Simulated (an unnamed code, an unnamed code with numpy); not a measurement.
## InGaP2: pressure against V/V0, fitted and tested on a withheld row

System: InGaP2, 1 In, 1 Ga and 2 P in the cell, space group R3m. Cell as run: a = 6.956, b = 6.956, c = 6.956 Å, angles 33.4, 33.4, 33.4°, 4 atoms. From the study “InGaP2: band edges against volume”.

Method: DFT PBEsol, scalar-relativistic, plane waves, PAW (unnamed code). Settings shared by all rows: cutoff 420 eV, 12×12×12 k-mesh. A parabola through the 4 points from -3.7 to 5.2 GPa with the conduction minimum at Γ gives a gap of 0.66 eV and a slope of 65 meV/GPa at zero pressure. Semilocal functionals usually give gaps that are too small, and light masses that are too light along with them. Spin–orbit coupling is left out, which can shift and split bands of the heavier elements.

The table, with one value held back:

```tsv
V/V0	pressure (GPa)
0.85	17.08
0.9	9.77
0.94	?
0.97	2.39
1.03	-2.03
1.06	-3.74
```

Choose a law, fit it, and give the withheld pressure (V/V0 = 0.94).

**Law.** The bulk modulus is B = −dP/d ln V, and it changes with volume, so the pressure is fitted as a parabola in u = ln(V/0.97). In symbols, P = c0 + c1 u + c2 u², with pressure in GPa.

**Fit.** Least squares on 5 rows gives c0 = 2.3497, c1 = -85.4712 and c2 = 195.39.

```tsv
V/V0	u	computed	fit	computed − fit
0.85	-0.13206	17.08	17.045	0.035
0.9	-0.074901	9.77	9.848	-0.078
0.97	0	2.39	2.350	0.040
1.03	0.060018	-2.03	-2.076	0.046
1.06	0.088728	-3.74	-3.696	-0.044
```

At V = 0.97, where u = 0, the slope gives B = −dP/d ln V = 85.5 GPa. The fit crosses zero pressure at u = 0.0295, V = 0.999.

**Prediction.** At V/V0 = 0.94, u = -0.031416, so the law predicts 5.228 GPa. The computed value is 5.21 GPa, 0.018 below the prediction (0.3 % of it). The row lies between fitted rows, so this is an interpolation. The miss is smaller than the rms residual of the fit, 0.051.

Wall times in the study that this comes from, which may hold more runs than are used here (unnamed code, PBEsol, InGaP2, 4 atoms, cutoff 420 eV), all on 4 threads of Arm Neoverse V2, shared host:

| run | k-mesh | dense mesh | runs | wall time |
| --- | --- | --- | --- | --- |
| SCF | 6×6×6 | – | 1 | 1.6 s |
| cell relaxation | 12×12×12 | – | 8 | 28 to 54 s each |
| SCF, dense-mesh levels and bands, from a saved state | 12×12×12 | 12×12×12 | 5 | 17 to 18 s each |
| SCF and states at listed k-points, from a saved state | 12×12×12 | – | 10 | 8.9 to 17 s each |
| SCF, dense-mesh levels and bands, from a saved state | 12×12×12 | 18×18×18 | 1 | 30 s |

[Launcher and loader lines and one remark on files are left out of these logs.]

[Logs are printed without paths, hosts, clocks, repeated set-up lines and the standing remarks that a program may print on its own settings, such as how far it seeks lower states.]

[Hosts, paths, dates, database ids (printed as entryN), source tags and the programs' standing remarks are cut or masked in the printed files.]
